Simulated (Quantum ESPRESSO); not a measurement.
# Magnetic state of CrClO from several starts, part 2 of 3

Aim: find out which collinear order of CrClO costs least.

Quantum ESPRESSO 7.5; PBE with U = 3.5 eV on Cr d (ortho-atomic projectors); plane waves with GBRV 1.5 PBE potentials, no spin-orbit coupling.

So far, absolute magnetization (μB): step 2 (run 1, typed as ferro ++) 6.47.

## Step 3: Run 2 (antiferro +−)

Input file pw.in:

```
&CONTROL
  calculation = 'scf'
  prefix = 'pwscf'
  outdir = './tmp'
  pseudo_dir = './pseudo'
  disk_io = 'nowf'
/
&SYSTEM
  ibrav = 0
  celldm(1) = 8
  nat = 6
  ntyp = 4
  ecutwfc = 40
  ecutrho = 280
  nbnd = 37
  occupations = 'smearing'
  smearing = 'fd'
  degauss = 0.00367493
  nspin = 2
  starting_magnetization(1) = 0.2143
  starting_magnetization(2) = -0.2143
  starting_magnetization(3) = 0
  starting_magnetization(4) = 0
/
&ELECTRONS
  conv_thr = 1.2d-08
  electron_maxstep = 150
  mixing_beta = 0.3
/
ATOMIC_SPECIES
Cr1    51.9961 cr_pbe_v1.5.uspp.F.UPF
Cr2    51.9961 cr_pbe_v1.5.uspp.F.UPF
Cl     35.4500 cl_pbe_v1.4.uspp.F.UPF
O      15.9990 o_pbe_v1.2.uspp.F.UPF
CELL_PARAMETERS alat
   0.7535461548307    0.0000000000000    0.0000000000000
   0.0000000000000    0.9133425581106    0.0000000000000
   0.0000000000000    0.0000000000000    1.8784965310651
ATOMIC_POSITIONS crystal
Cr1     0.0000000000    0.0000000000    0.1060403200
Cr2     0.5000000000    0.5000000000    0.8939596800
Cl      0.0000000000    0.5000000000    0.6814219400
Cl      0.5000000000    0.0000000000    0.3185780600
O       0.5000000000    0.0000000000    0.9478179000
O       0.0000000000    0.5000000000    0.0521821000
K_POINTS automatic
8 6 4 0 0 0
HUBBARD {ortho-atomic}
U Cr1-3d 3.5000
U Cr2-3d 3.5000
```

Started as:

```bash
OMP_NUM_THREADS=1 mpirun -n 4 pw.x -nk 4 -in pw.in > pw.out
```

Log:

```text
[banner, memory and clock lines left out]
Program PWSCF v.7.5 starts

     Message from routine setup:
     using ibrav=0 with symmetry is DISCOURAGED, use correct ibrav instead

     bravais-lattice index     =            0
     lattice parameter (alat)  =       8.0000  a.u.
     unit-cell volume          =     661.9481 (a.u.)^3
     number of atoms/cell      =            6
     number of atomic types    =            4
     number of electrons       =        54.00
     number of Kohn-Sham states=           37
     kinetic-energy cutoff     =      40.0000  Ry
     charge density cutoff     =     280.0000  Ry
     scf convergence threshold =      1.2E-08
     mixing beta               =       0.3000
     number of iterations used =            8  plain     mixing
     Exchange-correlation= SLA  PW   PBE  PBE
                           (   1   4   3   4   0   0   0)
     Hubbard projectors: ortho-atomic
     Hubbard parameters of DFT+U (Dudarev formulation) in eV:
     U(Cr1-3d) =  3.5000
     U(Cr2-3d) =  3.5000

     Internal variables: lda_plus_u =T, lda_plus_u_kind = 0

     Internal variables: orbital_resolved =F, hub_pot_fix =F, apply_U = F

     celldm(1)=   8.000000  celldm(2)=   0.000000  celldm(3)=   0.000000
     celldm(4)=   0.000000  celldm(5)=   0.000000  celldm(6)=   0.000000

     crystal axes: (cart. coord. in units of alat)
               a(1) = (   0.753546   0.000000   0.000000 )
               a(2) = (   0.000000   0.913343   0.000000 )
               a(3) = (   0.000000   0.000000   1.878497 )

     reciprocal axes: (cart. coord. in units 2 pi/alat)
               b(1) = (  1.327059  0.000000  0.000000 )
               b(2) = (  0.000000  1.094879  0.000000 )
               b(3) = (  0.000000  0.000000  0.532341 )

     PseudoPot. # 1 for Cr read from file:
     cr_pbe_v1.5.uspp.F.UPF
     Pseudo is Ultrasoft + core correction, Zval = 14.0

     PseudoPot. # 2 for Cr read from file:
     cr_pbe_v1.5.uspp.F.UPF
     Pseudo is Ultrasoft + core correction, Zval = 14.0

     PseudoPot. # 3 for Cl read from file:
     cl_pbe_v1.4.uspp.F.UPF
     Pseudo is Ultrasoft + core correction, Zval =  7.0

     PseudoPot. # 4 for O  read from file:
     o_pbe_v1.2.uspp.F.UPF
     Pseudo is Ultrasoft + core correction, Zval =  6.0

     atomic species   valence    mass     pseudopotential
     Cr1              14.00    51.99610     Cr( 1.00)
     Cr2              14.00    51.99610     Cr( 1.00)
     Cl                7.00    35.45000     Cl( 1.00)
     O                 6.00    15.99900     O ( 1.00)

     Starting magnetic structure
     atomic species   magnetization
     Cr1             0.214
     Cr2            -0.214
     Cl              0.000
     O               0.000

      4 Sym. Ops. (no inversion) found

   Cartesian axes

     site n.     atom                  positions (alat units)
         1        Cr1    tau(   1) = (   0.0000000   0.0000000   0.1991964  )
         2        Cr2    tau(   2) = (   0.3767731   0.4566713   1.6793002  )
         3        Cl     tau(   3) = (   0.0000000   0.4566713   1.2800488  )
         4        Cl     tau(   4) = (   0.3767731   0.0000000   0.5984478  )
         5        O      tau(   5) = (   0.3767731   0.0000000   1.7804726  )
         6        O      tau(   6) = (   0.0000000   0.4566713   0.0980239  )

     number of k points=    60  Fermi-Dirac smearing, width (Ry)=  0.0037
                       cart. coord. in units 2pi/alat
        k(    1) = (   0.0000000   0.0000000   0.0000000), wk =   0.0052083
        k(    2) = (   0.0000000   0.0000000   0.1330852), wk =   0.0104167
        k(    3) = (   0.0000000   0.0000000  -0.2661703), wk =   0.0052083
        k(    4) = (   0.0000000   0.1824799   0.0000000), wk =   0.0104167
        k(    5) = (   0.0000000   0.1824799   0.1330852), wk =   0.0208333
        [... 55 further k-points ...]

     Dense  grid:    52363 G-vectors     FFT dimensions: (  36,  40,  81)

     Smooth grid:    22633 G-vectors     FFT dimensions: (  25,  30,  64)

     Check: negative core charge=   -0.000005
     Generating pointlists ...
     new r_m :   0.1929 (alat units)  1.5436 (a.u.) for type    1
     new r_m :   0.1929 (alat units)  1.5436 (a.u.) for type    2
     new r_m :   0.2264 (alat units)  1.8116 (a.u.) for type    3
     new r_m :   0.1929 (alat units)  1.5436 (a.u.) for type    4

     Initial potential from superposition of free atoms

     starting charge      52.0000, renormalised to      54.0000

     negative rho (up, down):  1.663E-02 1.663E-02

     STARTING HUBBARD OCCUPATIONS:

     =================== HUBBARD OCCUPATIONS ===================
     ------------------------ ATOM    1 ------------------------
     Tr[ns(  1)] (up, down, total) =   3.40000  0.00000  3.40000
     Atomic magnetic moment for atom   1 =   3.40000
     [... lines left out ...]
     ------------------------ ATOM    2 ------------------------
     Tr[ns(  2)] (up, down, total) =   0.00000  3.40000  3.40000
     Atomic magnetic moment for atom   2 =  -3.40000
     [... lines left out ...]
     Number of occupied Hubbard levels =    6.8000

     Atomic wfc used for Hubbard projectors are orthogonalized

     Starting wfcs are   36 randomized atomic wfcs +    1 random wfcs

     Self-consistent Calculation

     iteration #  1     ecut=    40.00 Ry     beta= 0.30
     Davidson diagonalization with overlap
     ethr =  1.00E-02,  avg # of iterations =  5.0

     =================== HUBBARD OCCUPATIONS ===================
     ------------------------ ATOM    1 ------------------------
     Tr[ns(  1)] (up, down, total) =   3.44498  0.36542  3.81039
     Atomic magnetic moment for atom   1 =   3.07956
     [... lines left out ...]
     ------------------------ ATOM    2 ------------------------
     Tr[ns(  2)] (up, down, total) =   0.36542  3.44500  3.81043
     Atomic magnetic moment for atom   2 =  -3.07958
     [... lines left out ...]
     Number of occupied Hubbard levels =    7.6208

     negative rho (up, down):  1.661E-02 1.661E-02

     total energy              =    -482.01514068 Ry
     estimated scf accuracy    <       1.49616510 Ry

     total magnetization       =    -0.00 Bohr mag/cell
     absolute magnetization    =     6.48 Bohr mag/cell

     iteration #  2     ecut=    40.00 Ry     beta= 0.30
     Davidson diagonalization with overlap
     ethr =  2.77E-03,  avg # of iterations =  2.1

     negative rho (up, down):  1.666E-02 1.666E-02

     total energy              =    -482.28145989 Ry
     estimated scf accuracy    <       0.12118750 Ry

     total magnetization       =     0.00 Bohr mag/cell
     absolute magnetization    =     6.42 Bohr mag/cell

     [... further iterations left out ...]

     iteration # 12     ecut=    40.00 Ry     beta= 0.30
     Davidson diagonalization with overlap
     ethr =  6.36E-10,  avg # of iterations =  2.0

     negative rho (up, down):  1.795E-02 1.795E-02

     total energy              =    -482.31879152 Ry
     estimated scf accuracy    <       0.00000003 Ry

     total magnetization       =    -0.00 Bohr mag/cell
     absolute magnetization    =     6.45 Bohr mag/cell

     iteration # 13     ecut=    40.00 Ry     beta= 0.30
     Davidson diagonalization with overlap
     ethr =  4.64E-11,  avg # of iterations =  3.2

     negative rho (up, down):  1.795E-02 1.795E-02

     Magnetic moment per site  (integrated on atomic sphere of radius R)
     atom   1 (R=0.193)  charge= 10.8742  magn=  2.4877
     atom   2 (R=0.193)  charge= 10.8742  magn= -2.4877
     atom   3 (R=0.226)  charge=  5.0646  magn=  0.0263
     atom   4 (R=0.226)  charge=  5.0646  magn= -0.0263
     atom   5 (R=0.193)  charge=  5.5090  magn= -0.0167
     atom   6 (R=0.193)  charge=  5.5090  magn=  0.0167

     End of self-consistent calculation

     =================== HUBBARD OCCUPATIONS ===================
     ------------------------ ATOM    1 ------------------------
     Tr[ns(  1)] (up, down, total) =   3.60255  0.55985  4.16240
     Atomic magnetic moment for atom   1 =   3.04270
     [... lines left out ...]
     ------------------------ ATOM    2 ------------------------
     Tr[ns(  2)] (up, down, total) =   0.55984  3.60255  4.16239
     Atomic magnetic moment for atom   2 =  -3.04270
     [... lines left out ...]
     Number of occupied Hubbard levels =    8.3248

     Number of k-points >= 100: set verbosity='high' to print the bands.

     the Fermi energy is     6.8914 ev

!    total energy              =    -482.31879189 Ry
     estimated scf accuracy    <          6.2E-09 Ry
     smearing contrib. (-TS)   =      -0.00000000 Ry
     internal energy E=F+TS    =    -482.31879189 Ry

     The total energy is F=E-TS. E is the sum of the following terms:
     one-electron contribution =    -491.77150271 Ry
     hartree contribution      =     264.43442957 Ry
     xc contribution           =     -78.68274732 Ry
     ewald contribution        =    -176.53968915 Ry
     Hubbard energy            =       0.24071772 Ry

     total magnetization       =    -0.00 Bohr mag/cell
     absolute magnetization    =     6.45 Bohr mag/cell

     convergence has been achieved in  13 iterations
```

Elapsed: 60 s, on 4 MPI ranks of Arm Neoverse V2, shared host; peak memory 0.82 GiB; 4 min of CPU time.

Spin moment in the atom's sphere by atom:

| atom | spin moment in the atom's sphere (μB) |
| --- | --- |
| Cr1 | 2.49 |
| Cr2 | -2.49 |
| Cl3 | 0.03 |
| Cl4 | -0.03 |
| O5 | -0.02 |
| O6 | 0.02 |

Read from the output:

```yaml
smearing_term_ts: 1.09e-11 eV
magnetization: 0 μB
absolute_magnetization: 6.452 μB
final_state: antiferromagnetic
```

Spin density in the ac plane at fractional y = 0.000, with atoms of Cr and Cl and O within 0.2 Å of it.

Ten even steps from '_' (-0.2 e/Å³) to '@' (3.3 e/Å³), each cell a mean:
```
____________________________
____________________________
____________________________
____________________________
____________________________
____________________________
____________________________
____________________________
____________________________
____________________________
____________________________
____________________________
____________________________
____________________________
____________________________
____________________________
____________________________
____________________________
..________________________..
--..______________________::
@@==::..______________..::==
@@##==....__________..::++%%
##::..__________________..--
::..______________________..
```
Columns run along a (3.2 Å), rows up along c (8.0 Å). Atoms in or near the plane, at fractional coordinates: Cr at (0.00, 0.11), Cl at (0.50, 0.32), O at (0.50, 0.95).

Valence density in the ac plane at fractional y = 0.000, with atoms of Cr and Cl and O within 0.2 Å of it. It is the smooth field of the valence electrons, not physical close to the nuclei.

Ten steps, logarithmic in the rise over the least value, from '0' (0 e/Å³) to '9' (12 e/Å³), each cell a mean:
```
33445788875443
33345788875433
33344677654333
33333445443333
33333333333333
33333333333333
33333333333333
33333333333333
33333333333333
33333333333333
33333333333333
33333333333333
33333333333333
33334445444333
33345566654433
33445654565433
33456640565443
33445665665443
44444555554444
77544444444467
99854333334689
89964333344799
99754444444579
65445566654455
```
Columns run along a (3.2 Å), rows up along c (8.0 Å). Atoms in or near the plane, at fractional coordinates: Cr at (0.00, 0.11), Cl at (0.50, 0.32), O at (0.50, 0.95).

## Step 4: Run 3, typed as antiferro q=(1/2,0,0) +−+−

This order needs a doubled cell of 12 atoms. The wavevector q is in fractions of the reciprocal vectors of the crystal's primitive cell, as the cells of these inputs are built from it; moments change sign between cells as cos(2π q·R).

Input file pw.in:

```
&CONTROL
  calculation = 'scf'
  prefix = 'pwscf'
  outdir = './tmp'
  pseudo_dir = './pseudo'
  disk_io = 'nowf'
/
&SYSTEM
  ibrav = 0
  celldm(1) = 8
  nat = 12
  ntyp = 4
  ecutwfc = 40
  ecutrho = 280
  nbnd = 70
  occupations = 'smearing'
  smearing = 'fd'
  degauss = 0.00367493
  nspin = 2
  starting_magnetization(1) = 0.2143
  starting_magnetization(2) = -0.2143
  starting_magnetization(3) = 0
  starting_magnetization(4) = 0
/
&ELECTRONS
  conv_thr = 2.4d-08
  electron_maxstep = 150
  mixing_beta = 0.3
/
ATOMIC_SPECIES
Cr1    51.9961 cr_pbe_v1.5.uspp.F.UPF
Cr2    51.9961 cr_pbe_v1.5.uspp.F.UPF
Cl     35.4500 cl_pbe_v1.4.uspp.F.UPF
O      15.9990 o_pbe_v1.2.uspp.F.UPF
CELL_PARAMETERS alat
   1.5070923096614    0.0000000000000    0.0000000000000
   0.0000000000000    0.9133425581106    0.0000000000000
   0.0000000000000    0.0000000000000    1.8784965310651
ATOMIC_POSITIONS crystal
Cr1     0.0000000000    0.0000000000    0.1060403200
Cr2     0.5000000000    0.0000000000    0.1060403200
Cr1     0.2500000000    0.5000000000    0.8939596800
Cr2     0.7500000000    0.5000000000    0.8939596800
Cl      0.0000000000    0.5000000000    0.6814219400
Cl      0.5000000000    0.5000000000    0.6814219400
Cl      0.2500000000    0.0000000000    0.3185780600
Cl      0.7500000000    0.0000000000    0.3185780600
O       0.2500000000    0.0000000000    0.9478179000
O       0.7500000000    0.0000000000    0.9478179000
O       0.0000000000    0.5000000000    0.0521821000
O       0.5000000000    0.5000000000    0.0521821000
K_POINTS automatic
4 6 4 0 0 0
HUBBARD {ortho-atomic}
U Cr1-3d 3.5000
U Cr2-3d 3.5000
```

Log:

```text
     [... lines left out ...]
Program PWSCF v.7.5 starts
     [... lines left out ...]
     number of atoms/cell      =           12
     [... lines left out ...]
     number of electrons       =       108.00
     number of Kohn-Sham states=           70
     kinetic-energy cutoff     =      40.0000  Ry
     charge density cutoff     =     280.0000  Ry
     scf convergence threshold =      2.4E-08
     [... lines left out ...]
      4 Sym. Ops., with inversion, found ( 2 have fractional translation)
     [... lines left out ...]
     number of k points=    40  Fermi-Dirac smearing, width (Ry)=  0.0037
     [... lines left out ...]
     iteration # 14     ecut=    40.00 Ry     beta= 0.30
     [... lines left out ...]
     Magnetic moment per site  (integrated on atomic sphere of radius R)
     atom   1 (R=0.193)  charge= 10.8745  magn=  2.4904
     atom   2 (R=0.193)  charge= 10.8745  magn= -2.4904
     atom   3 (R=0.193)  charge= 10.8745  magn=  2.4904
     atom   4 (R=0.193)  charge= 10.8745  magn= -2.4904
     atom   5 (R=0.226)  charge=  5.0643  magn= -0.0025
     atom   6 (R=0.226)  charge=  5.0643  magn=  0.0025
     atom   7 (R=0.226)  charge=  5.0643  magn= -0.0025
     atom   8 (R=0.226)  charge=  5.0643  magn=  0.0025
     atom   9 (R=0.193)  charge=  5.5090  magn= -0.0135
     atom  10 (R=0.193)  charge=  5.5090  magn=  0.0135
     atom  11 (R=0.193)  charge=  5.5090  magn= -0.0135
     atom  12 (R=0.193)  charge=  5.5090  magn=  0.0135
     [... lines left out ...]
     Tr[ns(  1)] (up, down, total) =   3.60507  0.55831  4.16338
     [... lines left out ...]
     Tr[ns(  2)] (up, down, total) =   0.55831  3.60507  4.16338
     [... lines left out ...]
     Tr[ns(  3)] (up, down, total) =   3.60507  0.55831  4.16338
     [... lines left out ...]
     Tr[ns(  4)] (up, down, total) =   0.55831  3.60507  4.16338
     [... lines left out ...]
     the Fermi energy is     6.8906 ev
!    total energy              =    -964.63838573 Ry
     estimated scf accuracy    <          5.9E-09 Ry
     smearing contrib. (-TS)   =      -0.00000000 Ry
     [... lines left out ...]
     total magnetization       =    -0.00 Bohr mag/cell
     absolute magnetization    =    12.91 Bohr mag/cell
     convergence has been achieved in  14 iterations
```

Elapsed: 3.8 min, on 4 MPI ranks; peak memory 1.5 GiB; 15 min of CPU time.

Spin moment in the atom's sphere by atom:

| atom | spin moment in the atom's sphere (μB) |
| --- | --- |
| Cr1 | 2.49 |
| Cr2 | -2.49 |
| Cr3 | 2.49 |
| Cr4 | -2.49 |
| Cl5 | 0.00 |
| Cl6 | 0.00 |
| Cl7 | 0.00 |
| Cl8 | 0.00 |
| O9 | -0.01 |
| O10 | 0.01 |
| O11 | -0.01 |
| O12 | 0.01 |

This step gave:

```
smearing term TS       : 3.58e-11 eV
magnetization          : 0 μB
absolute magnetization : 12.91 μB
final state            : antiferromagnetic
```

(Continued in part 3 of 3.)

[Logs and program files are shortened in this print: banners, set-up blocks, solver, clock and traceback lines can be left out without a mark of their own.]

[Logs are printed without paths, hosts, clocks, repeated set-up lines and the standing remarks that a program may print on its own settings, such as how far it seeks lower states.]

[Hosts, paths, dates, database ids (printed as entryN), source tags and the programs' standing remarks are cut or masked in the printed files.]

[Where a cell is said to come from a database of computed structures, the database is the Materials Project.]
